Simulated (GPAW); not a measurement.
# Y: plasmons and their dispersion

Aim: the loss function of Y against energy and momentum transfer, as electron energy-loss or inelastic X-ray scattering sees it.

Program: GPAW 26.7.0. Level of theory: DFT, PBE, plane-wave PAW (GPAW data sets), scalar-relativistic, RPA, finite momentum transfer. Results are calculated unless marked as measured.

### 1. Set-up

Symmetry: P6_3/mmc, No. 194, hexagonal system. The conventional cell has a = 3.647 Å, b = 3.647 Å, c = 5.731 Å, α = 90.00°, β = 90.00°, γ = 120.00°. Nearest to Y lie 12 Y at 3.56 to 3.65 Å.

As a file:

```cif
data_structure
_symmetry_space_group_name_H-M 'P 1'
_symmetry_Int_Tables_number 1
_cell_length_a 3.6474
_cell_length_b 3.6474
_cell_length_c 5.7306
_cell_angle_alpha 90.000
_cell_angle_beta 90.000
_cell_angle_gamma 120.000
_cell_volume 66.02
loop_
_atom_site_label
_atom_site_type_symbol
_atom_site_fract_x
_atom_site_fract_y
_atom_site_fract_z
_atom_site_occupancy
Y1 Y 0.66667 0.33333 0.75000 1
Y2 Y 0.33333 0.66667 0.25000 1
```

### 2. Bands for the response

The response needs many more empty bands than the density does.

This step: DFT, PBE, plane-wave PAW (GPAW data sets), scalar-relativistic, bands at fixed density (GPAW 26.7.0).

The input, nscf.py:

```python
from ase.dft.bandgap import bandgap
from gpaw import GPAW, FermiDirac

calc = GPAW('gs.gpw').fixed_density(kpts={'size': (15, 15, 8), 'gamma': True}, nbands=66, convergence={'bands': 60},
                                    occupations=FermiDirac(0.05), txt='nscf.txt')
print('gap (eV)', bandgap(calc, output=None)[0])
print('direct gap (eV)', bandgap(calc, direct=True, output=None)[0])
print('top band over the Fermi level (eV)', min(calc.get_eigenvalues(kpt=k)[59] for k in range(len(calc.get_ibz_k_points()))) - calc.get_fermi_level())
calc.write('full.gpw', mode='all')
```

Launch:

```console
$ OMP_NUM_THREADS=1 python nscf.py
```

Numbers of over 12 decimals in the logs are rounded to 6 here.

Output:

```text
Diagonalizing LCAO Hamiltonian
Converting LCAO to pw mode
convergence criteria:
- Maximum integral of absolute [eigenst]ate change: 4e-08 eV^2 / valence electron
maximum number of iterations: 150

SCF iterations
|iter     |      energy | eigst |  dens |
|iter:   1||             | +3.72 |       |
|iter:   2||             | +2.48 |       |
|iter:   3||             | +1.18 |       |
[...]
|iter:  12||             | -6.65 |       |
|iter:  13||             | -7.08 |       |
|iter:  14||             | -7.44c|       |
SCF steps: 14
  __  _  _
 | _ |_)|_||  |
 |__||  | ||/\| - 26.7.0

Versions:
  Python: 3.12.14
  ASE:    3.29.0
  Numpy:  2.5.5
  Scipy:  1.18.1
  Libxc:  7.0.0

Input parameters:
  mode=PW(ecut=500.0),
  convergence={'bands': 60},
  gpts=array([20, 20, 30]),
  kpts=MonkhorstPack(size=(15, 15, 8), gamma=True),
  maxiter=150,
  nbands=66,
  occupations=Occupations(name='fermi-dirac', width=0.05, fixmagmom=False),
  parallel={},
  xc=XC(name='PBE')

--- standard output ---
gap (eV) 0.0
direct gap (eV) 0.0
top band over the Fermi level (eV) 35.388250
```

Elapsed: 6.1 min, on 1 thread of Intel Xeon at 2.70GHz, shared host; peak memory 0.55 GiB.

### 3. Loss at finite momentum

The inverse dielectric function at finite momentum is what electrons and inelastic X-rays measure.

This step: DFT, PBE, plane-wave PAW (GPAW data sets), scalar-relativistic, RPA, finite momentum transfer (GPAW 26.7.0).

The input, eels.py:

```python
import numpy as np
from gpaw.response.df import DielectricFunction

df = DielectricFunction('full.gpw', frequencies={'type': 'nonlinear', 'domega0': 0.03, 'omega2': 8},
                        ecut=50,
                        eta=0.15,
                        nbands=60,
                        txt='df.txt')
for i, q_c in enumerate([[0.0666666667, 0.0000000000, 0.0000000000], [0.1333333333, 0.0000000000, 0.0000000000], [0.2000000000, 0.0000000000, 0.0000000000], [0.2666666667, 0.0000000000, 0.0000000000], [0.3333333333, 0.0000000000, 0.0000000000], [0.4000000000, 0.0000000000, 0.0000000000]]):
    df.get_eels_spectrum(xc='RPA', q_c=np.array(q_c), filename=f'eels_{i}.csv')
```

Launch:

```console
$ OMP_NUM_THREADS=1 python eels.py
```

Output:

```text
Using integrator: PointIntegrator
NonLinearFrequencyDescriptor(from 0.000 to 82.780 eV, 523 points)
Nonperiodic BCs:  [False False False]
Using integrator: PointIntegrator
NonLinearFrequencyDescriptor(from 0.000 to 82.780 eV, 523 points)
Nonperiodic BCs:  [False False False]
Using integrator: PointIntegrator

Calculating chi0 body with:
    Ground state adapter containing:
    Number of spins: 1
    Number of kpoints: 1800
    Number of irreducible kpoints: 192
    Number of completely occupied states: 8
    Number of partially occupied states: 14

    Linear response parametrization:
    q_c: [0.0666666667, 0.0, 0.0]
    Number of frequency points: 523
    Planewave cutoff: 50.0
    Number of bands: 60
    Number of planewaves: 51
    Broadening (eta): 0.15

Integrating chi0 body.

Symmetries of q_c:
    Direct symmetries (Uq -> q): 2
    Indirect symmetries (TUq -> q): 0
In total 2 allowed symmetries.

960 groups of equivalent kpoints. 46.666667% reduction.

Integral kind: spectral function
```

Run time: 14 min. Hardware: 1 thread; peak memory 0.3 GiB.

This step gave:

```
centre of weight of the strongest loss peak in the window : 12.51 eV
```

The momentum lies along (0.87, 0.50, 0.00); shown as far as the bands summed reach, 35 eV; sum at mesh points, not converged in k. The loss function −Im 1/ε(q,E) by energy loss; read off at these points:

```tsv
energy loss (eV)	q = 0.13 Å⁻¹	q = 0.27 Å⁻¹	q = 0.40 Å⁻¹	q = 0.53 Å⁻¹	q = 0.66 Å⁻¹	q = 0.80 Å⁻¹
0.0	0	0	0	0	0	0
2.0	0.0544	0.0544	0.0547	0.0559	0.0574	0.0656
4.0	0.209	0.207	0.222	0.246	0.263	0.269
6.0	0.264	0.255	0.280	0.308	0.312	0.282
8.0	0.245	0.269	0.296	0.334	0.352	0.334
10.0	0.726	0.657	0.603	0.529	0.452	0.430
12.0	2.62	2.20	1.82	1.39	1.03	0.810
12.5	2.95	2.75	2.29	1.82	1.39	1.05
12.6	2.88	2.75	2.33	1.87	1.42	1.09
13.1	2.57	2.59	2.62	2.32	1.71	1.26
13.3	2.34	2.54	2.57	2.43	1.96	1.39
14.0	1.49	1.58	1.82	1.96	1.90	1.75
16.0	0.285	0.309	0.365	0.450	0.594	0.749
18.0	0.119	0.121	0.136	0.175	0.214	0.266
20.0	0.0568	0.0668	0.0672	0.0766	0.105	0.145
22.0	0.0443	0.0466	0.0494	0.0545	0.0648	0.0764
24.0	0.197	0.202	0.206	0.215	0.224	0.238
26.0	0.338	0.336	0.323	0.305	0.286	0.267
28.0	0.213	0.221	0.214	0.195	0.181	0.168
30.0	0.490	0.475	0.453	0.434	0.423	0.410
31.7	0.629	0.626	0.630	0.631	0.626	0.610
32.0	0.630	0.630	0.631	0.627	0.624	0.610
34.0	0.444	0.459	0.469	0.475	0.485	0.480
```

### 4. Outcome

```
centre of weight of the strongest loss peak in the window (loss at finite momentum, q = 0.13 per Å) : 12.5 eV
```

**Reading.** At q = 0.13 Å⁻¹ the loss function has distinct maxima near 12.5 eV, 25.3 eV and 31.9 eV. Loss at finite momentum: the centre of weight of the main loss peak, taken over the points above half height, moves from 12.5 eV at q = 0.13 Å⁻¹ to 14.1 eV at 0.80 Å⁻¹. Heights and fine structure depend on the k-mesh and the broadening typed. The window ends at 35 eV, and stronger loss can lie above it. 

[Machine, clock and banner lines and Python warnings are left out of the logs.]

[Logs are printed without paths, hosts, clocks, repeated set-up lines and the standing remarks that a program may print on its own settings, such as how far it seeks lower states.]

[Hosts, paths, dates, database ids (printed as entryN), source tags and the programs' standing remarks are cut or masked in the printed files.]
